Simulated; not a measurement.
# CaTiO3 (I4/mcm): converging the G0W0 gap, part 2 of 2

How do accuracy and time trade against each other in G0W0 on CaTiO3 (I4/mcm)?

G0W0 on LDA, plane waves, PAW. Known limits of the many-body steps: not at the basis limit.

So far. Step 4 (1185 empty bands, screening to 270 eV): Against the run with 4×4×4 mesh, 699 empty bands, screening to 190 eV, hard PAW files, the gap moves by +0.04 eV.

### 5. 1978 empty bands, screening to 380 eV

Contents of input.yaml:

```yaml
crystal:
  lattice:
    - [-2.7492, 2.7492, 3.8914]
    - [2.7492, -2.7492, 3.8914]
    - [2.7492, 2.7492, -3.8914]
  atoms:
    - { symbol: Ca, position: [0.75, 0.25, 0.5] }
    - { symbol: Ca, position: [0.25, 0.75, 0.5] }
    - { symbol: Ti, position: [0.0, 0.0, 0.0] }
    - { symbol: Ti, position: [0.5, 0.5, 0.0] }
    - { symbol: O, position: [0.25, 0.25, 0.0] }
    - { symbol: O, position: [0.75, 0.75, 0.0] }
    - { symbol: O, position: [0.7284, 0.2284, 0.9568] }
    - { symbol: O, position: [0.2284, 0.2716, 0.5] }
    - { symbol: O, position: [0.2716, 0.7716, 0.0432] }
    - { symbol: O, position: [0.7716, 0.7284, 0.5] }
kpoints:
  mp_grid: { grid: [4, 4, 4] }
hamiltonian:
  xc: lda
  pseudopotentials: { kind: paw, source: dft }
scf:
  occupations: { method: fixed }
gw:
  n_empty_bands: 1978
  ecut_chi: 380
  qp_bands: [v3, c3]
  qp_kpoints: band_edges
  screening: { model: contour_deformation }
```

On the command line:

```console
$ dft run input.yaml --threads 4 --pin off --max-ram 138240MiB --backend cuda --events-out ev --progress --plain --runs-dir out --devices 1 --max-vram 26GiB
```

Numbers of over 12 decimals in the logs are rounded to 6 here.

What it wrote:

```text
GPUs: using 1 of 1 available (devices: 1).
[...]
GPU FFT provider: cuFFT
GPU libraries: cuBLAS 13.8.2, cuFFT 12.4.0, cuSOLVER 12.3.4
Crystal: 10 atoms, lattice volume = 117.646 Å³
Basis set: ecut = 930 eV, 7631 PW (Γ)
Bands: 50, of which v1, the nominal top of the filled ones, is band 40 counted from 1 (39 counted from 0)
Symmetry: 16 space group operations
[...]
k-points: 13 of 64
[...]
1    39      7.9379   -25.9910     3.8877   -21.3731  0.7156     7.1961     7.2077  root
[...]
12    40      8.4352   -25.6558     4.0548   -20.8971  0.7066     7.7201     7.7314  root
    12    41     10.5858   -12.9792    -7.2225   -21.3356  0.7256    11.7478    11.7197  root
    12    42     12.2527   -14.8210    -7.5850   -23.3959  0.6847    13.2733    13.2426  root
    12    43     12.2527   -14.8210    -7.5850   -23.3959  0.6847    13.2733    13.2426  root
[key lines of the parts left out:]
SCF converged after 10 iterations
Free energy (F): -11794.691598 eV
Fermi energy:    8.549372 eV
```

Wall time 3.2 min (1 × NVIDIA H100 80GB HBM3 (shared by 3 runs) with 4 threads of AMD EPYC 7R13 (Zen 3), shared host); peak memory 12 GiB; 6 min of CPU time.

Numbers from this step:

```
bands summed                                 : 2018
RPA ε∞ on this mesh (eigenvalues)            : 6.386, 6.386, 6.422
plane waves in the screening matrix          : 1989
G0W0 gap on the mesh                         : 3.663 eV
k of the valence top                         : 0, 0, 0
k of the conduction bottom                   : 0, 0, 0
starting gap on the mesh                     : 1.857 eV
least direct G0W0 gap on the computed points : 3.663 eV
```

Against the run with 4×4×4 mesh, 1185 empty bands, screening to 270 eV, hard PAW files, the gap moves by +0.03 eV.

### 6. Changing the k mesh: 6×6×6 mesh, 308 empty bands, screening to 110 eV, hard PAW files

A second mesh at equal bands and cutoff isolates the sampling error. Bands and cutoff differ from the step before, so it is read against an earlier run that matches them.

Edit input.yaml of step 5 so:

```diff
@@ -17,3 +17,3 @@
 kpoints:
-  mp_grid: { grid: [4, 4, 4] }
+  mp_grid: { grid: [6, 6, 6] }
 hamiltonian:
@@ -24,4 +24,4 @@
 gw:
-  n_empty_bands: 1978
-  ecut_chi: 380
+  n_empty_bands: 308
+  ecut_chi: 110.0
   qp_bands: [v3, c3]
```

What it wrote:

```text
GPUs: using 1 of 1 available (devices: 1).
[...]
GPU FFT provider: cuFFT
GPU libraries: cuBLAS 13.8.2, cuFFT 12.4.0, cuSOLVER 12.3.4
Crystal: 10 atoms, lattice volume = 117.646 Å³
Basis set: ecut = 930 eV, 7631 PW (Γ)
Bands: 50, of which v1, the nominal top of the filled ones, is band 40 counted from 1 (39 counted from 0)
Symmetry: 16 space group operations
[...]
k-points: 30 of 216
[...]
1    39      8.2310   -25.2843     4.5429   -20.6013  0.7158     8.0905     8.0908  root
[...]
29    40      8.4340   -25.6487     4.6190   -20.8972  0.7163     8.3012     8.3016  root
    29    41     10.5879   -13.0107    -6.7165   -21.3349  0.7325    12.2552    12.1956  root
    29    42     12.2543   -14.8224    -7.0349   -23.3953  0.6932    13.8784    13.7924  root
    29    43     12.2543   -14.8224    -7.0349   -23.3953  0.6932    13.8784    13.7924  root
[key lines of the parts left out:]
SCF converged after 10 iterations
Free energy (F): -11794.694875 eV
Fermi energy:    8.548249 eV
```

Run time: 4.5 min. Hardware: 1 × NVIDIA H100 80GB HBM3 (shared by 3 runs) with 4 threads; peak memory 3.3 GiB.

Numbers from this step:

| Quantity | Value |
| --- | --- |
| bands summed | 348 |
| RPA ε∞ on this mesh (eigenvalues) | 6.250, 6.250, 6.295 |
| plane waves in the screening matrix | 331 |
| G0W0 gap on the mesh | 3.547 eV |
| k of the valence top | 0, 0, 0 |
| k of the conduction bottom | 0, 0, 0 |
| starting gap on the mesh | 1.860 eV |
| least direct G0W0 gap on the computed points | 3.547 eV |

Against the run with 4×4×4 mesh, 308 empty bands, screening to 110 eV, hard PAW files, the gap moves by +0.008 eV.

### 7. Side by side

Times are wall times on 1 × NVIDIA H100 80GB HBM3 (shared by 3 runs) with 4 threads of AMD EPYC 7R13 (Zen 3), shared host, good to a factor of about two.

| mesh | files | frequency | bands summed | cutoff (eV) | start (eV) | G0W0 (eV) | time | host memory (GiB) |
| --- | --- | --- | --- | --- | --- | --- | --- | --- |
| 4×4×4 | hard PAW | contour deformation | 348 | 110 | 1.857 | 3.539 | 30 s | 2.0 |
| 4×4×4 | hard PAW | contour deformation | 739 | 190 | 1.857 | 3.592 | 70 s | 3.5 |
| 4×4×4 | hard PAW | contour deformation | 1225 | 270 | 1.857 | 3.633 | 2.2 min | 6.2 |
| 4×4×4 | hard PAW | contour deformation | 2018 | 380 | 1.857 | 3.663 | 3.2 min | 12 |
| 6×6×6 | hard PAW | contour deformation | 348 | 110 | 1.860 | 3.547 | 4.5 min | 3.3 |

How the two edges are built up, in eV (the quasiparticle level is the starting level plus Σx plus Σc less Vxc):

| run | edge | start | Σx | Σc | Vxc | Z | QP |
| --- | --- | --- | --- | --- | --- | --- | --- |
| 348 bands | valence top | 8.55 | -25.73 | 4.53 | -21.08 | 0.72 | 8.44 |
| 348 bands | conduction bottom | 10.41 | -12.74 | -6.40 | -20.71 | 0.74 | 11.98 |
| 739 bands | valence top | 8.55 | -25.73 | 4.24 | -21.08 | 0.71 | 8.14 |
| 739 bands | conduction bottom | 10.41 | -12.74 | -6.64 | -20.71 | 0.74 | 11.73 |
| 1225 bands | valence top | 8.55 | -25.73 | 4.07 | -21.08 | 0.71 | 7.97 |
| 1225 bands | conduction bottom | 10.41 | -12.74 | -6.77 | -20.71 | 0.73 | 11.61 |
| 2018 bands | valence top | 8.55 | -25.73 | 3.95 | -21.08 | 0.71 | 7.85 |
| 2018 bands | conduction bottom | 10.41 | -12.74 | -6.86 | -20.71 | 0.73 | 11.52 |

### 8. Results

- 348 bands, 110 eV: 3.539 eV
- 739 bands, 190 eV: 3.592 eV
- 1225 bands, 270 eV: 3.633 eV
- 2018 bands, 380 eV: 3.663 eV
- estimated limit in bands and cutoff: 3.71 eV
- mesh and start: 4×4×4, LDA

A line in one over the bands through the two highest rungs gives 3.71 eV, +0.05 eV from the top rung; the pair below gives 3.70 eV, in fair agreement. The rungs stand 0.17 eV (348 bands), 0.12 eV (739 bands), 0.08 eV (1225 bands) and 0.05 eV (2018 bands) from it. From 348 to 2018 bands the gap moves by +0.12 eV while the time grows 6.4-fold. Σc changes by −0.58 eV at the valence top and −0.46 eV at the conduction bottom, so the levels themselves move more than the gap between them. On the 6×6×6 mesh in place of 4×4×4 the gap differs by +0.01 eV, of which +0.003 eV is already in the start. The cheapest rung within 0.1 eV of this estimate is that with 1225 bands (2.2 min). Gaps are over the mesh's points; an edge off the mesh would be missed.

[Paths, hosts, dates, memory and timing lines, banners, echoed tables and standing remarks are left out of the program output.]

[Logs are printed without paths, hosts, clocks, repeated set-up lines and the standing remarks that a program may print on its own settings, such as how far it seeks lower states.]

[Runs of the session that timed out or met a known fault of the program may be left out.]

[Cells called generated may have been cut or substituted from an entry of the Crystallography Open Database or the Materials Project.]

[Hosts, paths, dates, database ids (printed as entryN), source tags and the programs' standing remarks are cut or masked in the printed files.]
